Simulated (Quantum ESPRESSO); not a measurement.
# Magnetic state of NiPS3 from several starts, part 2 of 2

A self-consistent run ends on one state, which hangs on the start. Several orders of NiPS3 are started in Quantum ESPRESSO and their energies compared.

Quantum ESPRESSO 7.5; PBE with U = 6 eV on Ni d (ortho-atomic projectors); plane waves with GBRV 1.5 PBE potentials, no spin-orbit coupling.

So far, absolute magnetization (μB): step 2 (run 1, typed as ferro ++) 4.15.

## 3. Start 2: antiferro +−

pw.in

```
&CONTROL
  calculation = 'scf'
  prefix = 'pwscf'
  outdir = './tmp'
  pseudo_dir = './pseudo'
  disk_io = 'nowf'
/
&SYSTEM
  ibrav = 0
  celldm(1) = 8
  nat = 10
  ntyp = 4
  ecutwfc = 40
  ecutrho = 280
  nbnd = 55
  occupations = 'smearing'
  smearing = 'fd'
  degauss = 0.00367493
  nspin = 2
  starting_magnetization(1) = 0.1111
  starting_magnetization(2) = -0.1111
  starting_magnetization(3) = 0
  starting_magnetization(4) = 0
/
&ELECTRONS
  conv_thr = 2d-08
  electron_maxstep = 150
  mixing_beta = 0.3
/
ATOMIC_SPECIES
Ni1    58.6934 ni_pbe_v1.4.uspp.F.UPF
Ni2    58.6934 ni_pbe_v1.4.uspp.F.UPF
P      30.9738 p_pbe_v1.5.uspp.F.UPF
S      32.0600 s_pbe_v1.4.uspp.F.UPF
CELL_PARAMETERS alat
   0.6873347292854   -1.1910048505765    0.0000000000000
   0.6873347292854    1.1910048505765    0.0000000000000
  -0.4550299881378    0.0000000000000    1.5640861566726
ATOMIC_POSITIONS crystal
Ni1     0.3331320000    0.6668680000    0.0000000000
Ni2     0.6668680000    0.3331320000    0.0000000000
P       0.0552140000    0.0552140000    0.1648810000
P       0.9447860000    0.9447860000    0.8351190000
S       0.0762910000    0.4220480000    0.2292310000
S       0.5779520000    0.9237090000    0.7707690000
S       0.2695210000    0.2695210000    0.7706540000
S       0.7304790000    0.7304790000    0.2293460000
S       0.4220480000    0.0762910000    0.2292310000
S       0.9237090000    0.5779520000    0.7707690000
K_POINTS automatic
6 6 6 0 0 0
HUBBARD {ortho-atomic}
U Ni1-3d 6.0000
U Ni2-3d 6.0000
```

Started as:

```console
$ OMP_NUM_THREADS=1 mpirun -n 4 pw.x -nk 4 -in pw.in > pw.out
```

What it wrote:

```text
[banner, memory and clock lines left out]
Program PWSCF v.7.5 starts

     Message from routine setup:
     using ibrav=0 with symmetry is DISCOURAGED, use correct ibrav instead

     bravais-lattice index     =            0
     lattice parameter (alat)  =       8.0000  a.u.
     unit-cell volume          =    1311.1200 (a.u.)^3
     number of atoms/cell      =           10
     number of atomic types    =            4
     number of electrons       =        82.00
     number of Kohn-Sham states=           55
     kinetic-energy cutoff     =      40.0000  Ry
     charge density cutoff     =     280.0000  Ry
     scf convergence threshold =      2.0E-08
     mixing beta               =       0.3000
     number of iterations used =            8  plain     mixing
     Exchange-correlation=  SLA  PW   PBX  PBC
                           (   1   4   3   4   0   0   0)
     Hubbard projectors: ortho-atomic
     Hubbard parameters of DFT+U (Dudarev formulation) in eV:
     U(Ni1-3d) =  6.0000
     U(Ni2-3d) =  6.0000

     Internal variables: lda_plus_u =T, lda_plus_u_kind = 0

     Internal variables: orbital_resolved =F, hub_pot_fix =F, apply_U = F

     celldm(1)=   8.000000  celldm(2)=   0.000000  celldm(3)=   0.000000
     celldm(4)=   0.000000  celldm(5)=   0.000000  celldm(6)=   0.000000

     crystal axes: (cart. coord. in units of alat)
               a(1) = (   0.687335  -1.191005   0.000000 )
               a(2) = (   0.687335   1.191005   0.000000 )
               a(3) = (  -0.455030   0.000000   1.564086 )

     reciprocal axes: (cart. coord. in units 2 pi/alat)
               b(1) = (  0.727448 -0.419814  0.211632 )
               b(2) = (  0.727448  0.419814  0.211632 )
               b(3) = ( -0.000000  0.000000  0.639351 )

     PseudoPot. # 1 for Ni read from file:
     ni_pbe_v1.4.uspp.F.UPF
     Pseudo is Ultrasoft + core correction, Zval = 18.0

     PseudoPot. # 2 for Ni read from file:
     ni_pbe_v1.4.uspp.F.UPF
     Pseudo is Ultrasoft + core correction, Zval = 18.0

     PseudoPot. # 3 for P  read from file:
     p_pbe_v1.5.uspp.F.UPF
     Pseudo is Ultrasoft + core correction, Zval =  5.0

     PseudoPot. # 4 for S  read from file:
     s_pbe_v1.4.uspp.F.UPF
     Pseudo is Ultrasoft + core correction, Zval =  6.0

     atomic species   valence    mass     pseudopotential
     Ni1              18.00    58.69340     Ni( 1.00)
     Ni2              18.00    58.69340     Ni( 1.00)
     P                 5.00    30.97380     P ( 1.00)
     S                 6.00    32.06000     S ( 1.00)

     Starting magnetic structure
     atomic species   magnetization
     Ni1             0.111
     Ni2            -0.111
     P               0.000
     S               0.000

      2 Sym. Ops. (no inversion) found

   Cartesian axes

     site n.     atom                  positions (alat units)
         1        Ni1    tau(   1) = (   0.6873347   0.3974812   0.0000000  )
         2        Ni2    tau(   2) = (   0.6873347  -0.3974812   0.0000000  )
         3        P      tau(   3) = (   0.0008752   0.0000000   0.2578881  )
         4        P      tau(   4) = (   0.9187643  -0.0000000   1.3061981  )
         5        S      tau(   5) = (   0.2382187   0.4117983   0.3585370  )
         6        S      tau(   6) = (   0.6814207   0.4117983   1.2055491  )
         7        S      tau(   7) = (   0.0198316  -0.0000000   1.2053693  )
         8        S      tau(   8) = (   0.8998079  -0.0000000   0.3587169  )
         9        S      tau(   9) = (   0.2382187  -0.4117983   0.3585370  )
        10        S      tau(  10) = (   0.6814207  -0.4117983   1.2055491  )

     number of k points=    68  Fermi-Dirac smearing, width (Ry)=  0.0037
                       cart. coord. in units 2pi/alat
        k(    1) = (   0.0000000   0.0000000   0.0000000), wk =   0.0046296
        k(    2) = (   0.0000000   0.0000000   0.1065585), wk =   0.0092593
        k(    3) = (   0.0000000   0.0000000   0.2131170), wk =   0.0092593
        k(    4) = (   0.0000000   0.0000000  -0.3196755), wk =   0.0046296
        k(    5) = (   0.1212413   0.0699689   0.0352720), wk =   0.0185185
        [... 63 further k-points ...]

     Dense  grid:   103791 G-vectors     FFT dimensions: (  60,  60,  72)

     Smooth grid:    44835 G-vectors     FFT dimensions: (  45,  45,  54)

     Check: negative core charge=   -0.000004
     Generating pointlists ...
     new r_m :   0.2371 (alat units)  1.8970 (a.u.) for type    1
     new r_m :   0.2371 (alat units)  1.8970 (a.u.) for type    2
     new r_m :   0.2004 (alat units)  1.6033 (a.u.) for type    3
     new r_m :   0.2004 (alat units)  1.6033 (a.u.) for type    4

     Initial potential from superposition of free atoms

     starting charge      77.9995, renormalised to      82.0000

     STARTING HUBBARD OCCUPATIONS:

     =================== HUBBARD OCCUPATIONS ===================
     ------------------------ ATOM    1 ------------------------
     Tr[ns(  1)] (up, down, total) =   5.00000  3.00000  8.00000
     Atomic magnetic moment for atom   1 =   2.00000
     [... lines left out ...]
     ------------------------ ATOM    2 ------------------------
     Tr[ns(  2)] (up, down, total) =   3.00000  5.00000  8.00000
     Atomic magnetic moment for atom   2 =  -2.00000
     [... lines left out ...]
     Number of occupied Hubbard levels =   16.0000

     Atomic wfc used for Hubbard projectors are orthogonalized

     Starting wfcs are   58 randomized atomic wfcs

     Self-consistent Calculation

     iteration #  1     ecut=    40.00 Ry     beta= 0.30
     Davidson diagonalization with overlap
     ethr =  1.00E-02,  avg # of iterations =  4.5

     =================== HUBBARD OCCUPATIONS ===================
     ------------------------ ATOM    1 ------------------------
     Tr[ns(  1)] (up, down, total) =   4.40951  0.87229  5.28180
     Atomic magnetic moment for atom   1 =   3.53722
     [... lines left out ...]
     ------------------------ ATOM    2 ------------------------
     Tr[ns(  2)] (up, down, total) =   0.87241  4.40964  5.28206
     Atomic magnetic moment for atom   2 =  -3.53723
     [... lines left out ...]
     Number of occupied Hubbard levels =   10.5639

     total energy              =    -852.88582738 Ry
     estimated scf accuracy    <      26.45916910 Ry

     total magnetization       =     0.00 Bohr mag/cell
     absolute magnetization    =     7.45 Bohr mag/cell

     iteration #  2     ecut=    40.00 Ry     beta= 0.30
     Davidson diagonalization with overlap
     ethr =  1.00E-02,  avg # of iterations =  3.0

     total energy              =    -860.31127690 Ry
     estimated scf accuracy    <      26.49052488 Ry

     total magnetization       =     0.00 Bohr mag/cell
     absolute magnetization    =     0.33 Bohr mag/cell

     [... further iterations left out ...]

     iteration # 19     ecut=    40.00 Ry     beta= 0.30
     Davidson diagonalization with overlap
     ethr =  1.34E-10,  avg # of iterations =  2.4

     total energy              =    -862.08311846 Ry
     estimated scf accuracy    <       0.00000014 Ry

     total magnetization       =     0.00 Bohr mag/cell
     absolute magnetization    =     3.67 Bohr mag/cell

     iteration # 20     ecut=    40.00 Ry     beta= 0.30
     Davidson diagonalization with overlap
     ethr =  1.34E-10,  avg # of iterations =  1.0

     Magnetic moment per site  (integrated on atomic sphere of radius R)
     atom   1 (R=0.237)  charge= 16.3477  magn=  1.5168
     atom   2 (R=0.237)  charge= 16.3477  magn= -1.5168
     atom   3 (R=0.200)  charge=  2.0844  magn=  0.0000
     atom   4 (R=0.200)  charge=  2.0844  magn=  0.0000
     atom   5 (R=0.200)  charge=  3.0782  magn= -0.0002
     atom   6 (R=0.200)  charge=  3.0782  magn= -0.0002
     atom   7 (R=0.200)  charge=  3.0784  magn= -0.0000
     atom   8 (R=0.200)  charge=  3.0784  magn= -0.0000
     atom   9 (R=0.200)  charge=  3.0782  magn=  0.0002
     atom  10 (R=0.200)  charge=  3.0782  magn=  0.0002

     End of self-consistent calculation

     =================== HUBBARD OCCUPATIONS ===================
     ------------------------ ATOM    1 ------------------------
     Tr[ns(  1)] (up, down, total) =   4.94963  3.44385  8.39348
     Atomic magnetic moment for atom   1 =   1.50578
     [... lines left out ...]
     ------------------------ ATOM    2 ------------------------
     Tr[ns(  2)] (up, down, total) =   3.44385  4.94963  8.39348
     Atomic magnetic moment for atom   2 =  -1.50578
     [... lines left out ...]
     Number of occupied Hubbard levels =   16.7870

     Number of k-points >= 100: set verbosity='high' to print the bands.

     the Fermi energy is     7.0632 ev

!    total energy              =    -862.08311869 Ry
     estimated scf accuracy    <          2.7E-09 Ry
     smearing contrib. (-TS)   =      -0.00000000 Ry
     internal energy E=F+TS    =    -862.08311869 Ry

     The total energy is F=E-TS. E is the sum of the following terms:
     one-electron contribution =    -814.74520838 Ry
     hartree contribution      =     438.26720771 Ry
     xc contribution           =    -133.87361564 Ry
     ewald contribution        =    -351.94062086 Ry
     Hubbard energy            =       0.20911847 Ry

     total magnetization       =     0.00 Bohr mag/cell
     absolute magnetization    =     3.67 Bohr mag/cell

     convergence has been achieved in  20 iterations
```

Wall time 9 min (4 MPI ranks of Arm Neoverse V1, shared host); peak memory 1.6 GiB; 36 min of CPU time.

Spin moment in the atom's sphere by atom:

| atom | spin moment in the atom's sphere (μB) |
| --- | --- |
| Ni1 | 1.52 |
| Ni2 | -1.52 |
| P3 | 0.00 |
| P4 | 0.00 |
| S5 | 0.00 |
| S6 | 0.00 |
| S7 | 0.00 |
| S8 | 0.00 |
| S9 | 0.00 |
| S10 | 0.00 |

This step gave:

* smearing term TS: 1.33e-9 eV
* magnetization: 0 μB
* absolute magnetization: 3.67 μB
* final state: antiferromagnetic

Spin density in the ac plane of the conventional cell at fractional y = 0.000, with atoms of P and S within 0.2 Å of it.

Values in units of 1e-7 e/Å³, 18 rows by 16 columns, each cell a mean:
```
-0.9 -0.1 -0.2 -1.0 -1.1 -1.2 -0.7 -0.5 -0.5 -0.7 -0.5 -0.4 -0.1  0.0  0.0 -0.7
 0.1  0.2 -0.5 -1.4 -4.7 -2.0  0.4 -0.7 -0.5 -0.2  0.0  0.0  0.1  0.5  0.8 -0.1
 0.7  1.0 -0.7 -2.3 -1.2 -0.5  0.8 -0.6 -0.2  0.0  0.0  0.0  0.4  1.1  0.2 -1.3
 1.8  0.6 -0.1 -0.7 -0.7  1.6  0.5  0.0  0.0  0.0  0.0  0.1  0.2  0.7 -0.2 -0.6
 0.4  0.1  0.7  0.3 -0.3  1.1  0.6  0.1  0.0  0.0  0.0  0.0  0.0 -0.2 -0.8 -0.5
 0.0  0.0 -0.1  0.7  2.5  1.9  0.9  0.2  0.0  0.0  0.0  0.0  0.0 -0.5 -0.6 -0.2
 0.0  0.0  0.3  1.0  1.2  1.4  0.5  0.1  0.0  0.0  0.0  0.0  0.0  0.0  0.0  0.0
 0.0  0.0  0.5  0.6  0.5  0.6  0.2  0.0  0.0  0.0  0.0  0.0  0.0  0.0  0.0  0.0
 0.0  0.1  0.3  0.3  0.3  0.0  0.0  0.0  0.0  0.0  0.0  0.1  0.0  0.0  0.0  0.0
 0.0  0.0  0.0  0.1  0.0  0.0  0.0  0.0  0.0  0.0  0.1  0.2  0.5  0.5  0.3  0.0
 0.0 -0.1  0.0 -0.1  0.0  0.0  0.0  0.0  0.0  0.2  0.5  0.6  1.1  0.7  0.2  0.0
 0.0 -0.3 -0.1 -0.2  0.0  0.0  0.0  0.0  0.0  0.4  1.2  1.9  1.3  0.5  0.0  0.0
-0.1 -0.8 -0.6 -0.1  0.0  0.0  0.0  0.0  0.1  0.4  1.5  2.6  0.3  0.8  0.2  0.2
 0.3 -0.5 -0.1  0.2  0.0  0.0  0.0  0.0  0.0  0.0  1.5  0.3 -0.8 -0.2  0.5  0.2
-0.1 -1.2  0.8  0.8  0.1  0.0  0.0  0.0 -0.2  0.5  0.7  0.0 -0.8 -0.8  0.3  1.9
-0.5  0.1  1.0  0.6  0.1  0.0  0.0 -0.1 -0.7  0.6 -1.0  0.1 -6.9 -1.0  0.2  0.8
-0.3  0.4  0.2  0.1  0.0 -0.2 -0.1 -0.8 -0.6 -0.4 -1.4 -1.4 -2.4 -0.8 -0.1 -0.1
-1.1 -0.4  0.0 -0.2 -0.5 -0.5 -0.5 -0.7 -0.6 -0.5 -0.7 -0.8 -0.8 -0.3  0.0 -0.9
```
Columns run along a (5.8 Å), rows up along c (6.9 Å), edges of the conventional cell, whose origin can differ from the input's. Atoms in or near the plane, at fractional coordinates: P at (0.06, 0.16), P at (0.94, 0.84), S at (0.27, 0.77), S at (0.73, 0.23).

Valence density in the ac plane of the conventional cell at fractional y = 0.000, with atoms of P and S within 0.2 Å of it. It is the smooth field of the valence electrons, not physical close to the nuclei.

Ten even steps from '_' (0.0 e/Å³) to '@' (1.2 e/Å³), each cell a mean:
```
**==::....::....__________..==**
==++----++++==::________..--====
--****####%%##--________::====@@
++##@@####**##::______..--==--==
++**%%**####++..______..::==--==
::--**%%%%**--__________..::::::
__..--====::____________________
____......______________________
________________________________
________________________________
______________________..::::..__
........____________::++##++--..
------::..________::**%%##%%++--
==--==--..______..==####**%%##**
++##----..______..++##****%%##**
====--::..______..==##%%**++++==
**++--..________..::----::::--++
##++::..________............--**
```
Columns run along a (5.8 Å), rows up along c (6.9 Å), edges of the conventional cell, whose origin can differ from the input's. Atoms in or near the plane, at fractional coordinates: P at (0.06, 0.16), P at (0.94, 0.84), S at (0.27, 0.77), S at (0.73, 0.23).

## 4. Start 3: no spin polarisation

Changes to pw.in since step 3:

```diff
@@ -11,3 +11,3 @@
   nat = 10
-  ntyp = 4
+  ntyp = 3
   ecutwfc = 40
@@ -18,7 +18,2 @@
   degauss = 0.00367493
-  nspin = 2
-  starting_magnetization(1) = 0.1111
-  starting_magnetization(2) = -0.1111
-  starting_magnetization(3) = 0
-  starting_magnetization(4) = 0
 /
@@ -30,4 +25,3 @@
 ATOMIC_SPECIES
-Ni1    58.6934 ni_pbe_v1.4.uspp.F.UPF
-Ni2    58.6934 ni_pbe_v1.4.uspp.F.UPF
+Ni     58.6934 ni_pbe_v1.4.uspp.F.UPF
 P      30.9738 p_pbe_v1.5.uspp.F.UPF
@@ -39,4 +33,4 @@
 ATOMIC_POSITIONS crystal
-Ni1     0.3331320000    0.6668680000    0.0000000000
-Ni2     0.6668680000    0.3331320000    0.0000000000
+Ni      0.3331320000    0.6668680000    0.0000000000
+Ni      0.6668680000    0.3331320000    0.0000000000
 P       0.0552140000    0.0552140000    0.1648810000
@@ -52,3 +46,2 @@
 HUBBARD {ortho-atomic}
-U Ni1-3d 6.0000
-U Ni2-3d 6.0000
+U Ni-3d 6.0000
```

What it wrote:

```text
     [... lines left out ...]
Program PWSCF v.7.5 starts
     [... lines left out ...]
     number of atoms/cell      =           10
     [... lines left out ...]
     number of electrons       =        82.00
     number of Kohn-Sham states=           55
     kinetic-energy cutoff     =      40.0000  Ry
     charge density cutoff     =     280.0000  Ry
     scf convergence threshold =      2.0E-08
     [... lines left out ...]
      4 Sym. Ops., with inversion, found
     [... lines left out ...]
     number of k points=    68  Fermi-Dirac smearing, width (Ry)=  0.0037
     [... lines left out ...]
     iteration #150     ecut=    40.00 Ry     beta= 0.30
     [... lines left out ...]
     estimated scf accuracy    <       0.00003336 Ry
     [... lines left out ...]
     convergence NOT achieved after 150 iterations: stopping
[key lines of the parts left out:]
total energy              =    -861.88661979 Ry
```

Elapsed: 48 min, on 4 MPI ranks; peak memory 1.1 GiB.

Residual by cycle:

cycle, log10 residual and a bar from the least value:
```
        1        2.5 ##############################
       15       -3.2 #
       28       -3.1 #
       42       -0.8 #############
       55       -3.0 ##
       69       -2.5 ####
       82       -2.9 ##
       96       -3.2 #
      109       -2.5 ####
      123       -0.4 ###############
      136       -2.9 ##
      150       -3.3
```

No converged result was reached; the numbers in the log don't describe the system.

After 150 cycles the residual stands at 4.5e-4, against 0.0014 at cycle 76 and a least value of 4.1e-5. The cap of 150 cycles in the input ended the loop.

## 5. An input with a fault

One input was spoiled on purpose, to see how the program answers.

Changes to pw.in since step 4:

```diff
@@ -9,3 +9,2 @@
   ibrav = 0
-  celldm(1) = 8
   nat = 10
@@ -14,3 +13,3 @@
   ecutrho = 280
-  nbnd = 55
+  nbnd = 57
   occupations = 'smearing'
@@ -18,2 +17,6 @@
   degauss = 0.00367493
+  nspin = 2
+  starting_magnetization(1) = 0.1111
+  starting_magnetization(2) = 0
+  starting_magnetization(3) = 0
 /
@@ -21,4 +24,5 @@
   conv_thr = 2d-08
-  electron_maxstep = 150
-  mixing_beta = 0.3
+  electron_maxstep = 50
+  mixing_beta = 0.003
+  mixing_ndim = 1
 /
@@ -28,6 +32,6 @@
 S      32.0600 s_pbe_v1.4.uspp.F.UPF
-CELL_PARAMETERS alat
-   0.6873347292854   -1.1910048505765    0.0000000000000
-   0.6873347292854    1.1910048505765    0.0000000000000
-  -0.4550299881378    0.0000000000000    1.5640861566726
+CELL_PARAMETERS angstrom
+   2.9097750000   -5.0420210000    0.0000000000
+   2.9097750000    5.0420210000    0.0000000000
+  -1.9263320000    0.0000000000    6.6214300000
 ATOMIC_POSITIONS crystal
```

What it wrote:

```text
     [... lines left out ...]
Program PWSCF v.7.5 starts
     [... lines left out ...]
     number of atoms/cell      =           10
     [... lines left out ...]
     number of electrons       =        82.00
     number of Kohn-Sham states=           57
     kinetic-energy cutoff     =      40.0000  Ry
     charge density cutoff     =     280.0000  Ry
     scf convergence threshold =      2.0E-08
     [... lines left out ...]
      4 Sym. Ops., with inversion, found
     [... lines left out ...]
     number of k points=    68  Fermi-Dirac smearing, width (Ry)=  0.0037
     [... lines left out ...]
     iteration #  9     ecut=    40.00 Ry     beta= 0.00
     [... lines left out ...]
[key lines of the parts left out:]
total energy              =    -861.88291416 Ry
total magnetization       =     4.00 Bohr mag/cell
```

It took 4 min on 4 MPI ranks; peak memory 1.6 GiB.

Residual by cycle:

cycle, log10 residual and a bar from the least value:
```
        1        2.6 #######################
        2        2.6 ##########################
        3        2.8 ##############################
        4        1.9 ######
        5        1.7 ##
        6        1.7 
        7        1.7 
        8        1.7
```

The run was cut off at its time limit.

After 8 cycles the residual stands at 47.

The fault put into the input: mixing far too weak.

## 6. The states side by side

An order is kept where moments of 0.15 μB or more survive with the typed signs; meshes match where a doubled cell samples the same k points as the first cell.

Orders:

| start | final state | typed order kept | energy over the lowest (meV a seeded atom) | largest site moment (μB) | net moment (μB a cell of the first run) | mesh matched | CPU time (s) |
| --- | --- | --- | --- | --- | --- | --- | --- |
| ferro ++ | ferromagnetic | yes | 28.2 | 1.536 | 4 | yes | 2161 |
| antiferro +- | antiferromagnetic | yes | 0 | 1.517 | 0 | yes | 2163 |

## 7. Occupations of the corrected shells in the lowest state

Occupations of the Hubbard shells:

| block | type | shell | spin | electrons | occupation numbers |
| --- | --- | --- | --- | --- | --- |
| 1 | Ni1 | 3d | up | 4.95 | 0.989 0.989 0.990 0.991 0.991 |
| 1 | Ni1 | 3d | down | 3.444 | 0.246 0.250 0.981 0.981 0.986 |
| 2 | Ni2 | 3d | up | 3.444 | 0.246 0.250 0.981 0.981 0.986 |
| 2 | Ni2 | 3d | down | 4.95 | 0.989 0.989 0.990 0.991 0.991 |

## 8. Results

```yaml
lowest_state_found: antiferromagnetic (from antiferro +-)
largest_site_moment: 1.52 μB
next_state_with_moments: ferromagnetic, 28.2 meV a seeded atom higher
```

This is the lowest of 2 collinear or spinless starts, no proof of the ground state. 1 further start did not converge. A computed site moment is spin alone and hangs on the region that is counted: the program's spheres do not touch and miss the tail of the moment. Measured moments hold any orbital part as well, and belong to the order of the sample, which need not be the order of this run.

Comparison with the measured values:

```
        quantity  measured   in the sphere  projected shell
moment (Ni) (μB)      1.05  1.52 (+44.5 %)   1.51 (+43.4 %)
```

Measured values from arxiv:2302.07242 (2023).

How well it matches: For the moment, of the levels listed nearest comes projected shell (+43.4 %) and farthest in the sphere (+44.5 %). No cell relaxation is part of this session.

[Logs and program files are shortened in this print: banners, set-up blocks, solver, clock and traceback lines can be left out without a mark of their own.]

[Logs are printed without paths, hosts, clocks, repeated set-up lines and the standing remarks that a program may print on its own settings, such as how far it seeks lower states.]

[Hosts, paths, dates, database ids (printed as entryN), source tags and the programs' standing remarks are cut or masked in the printed files.]

[Where a cell is said to come from a database of computed structures, the database is the Materials Project.]
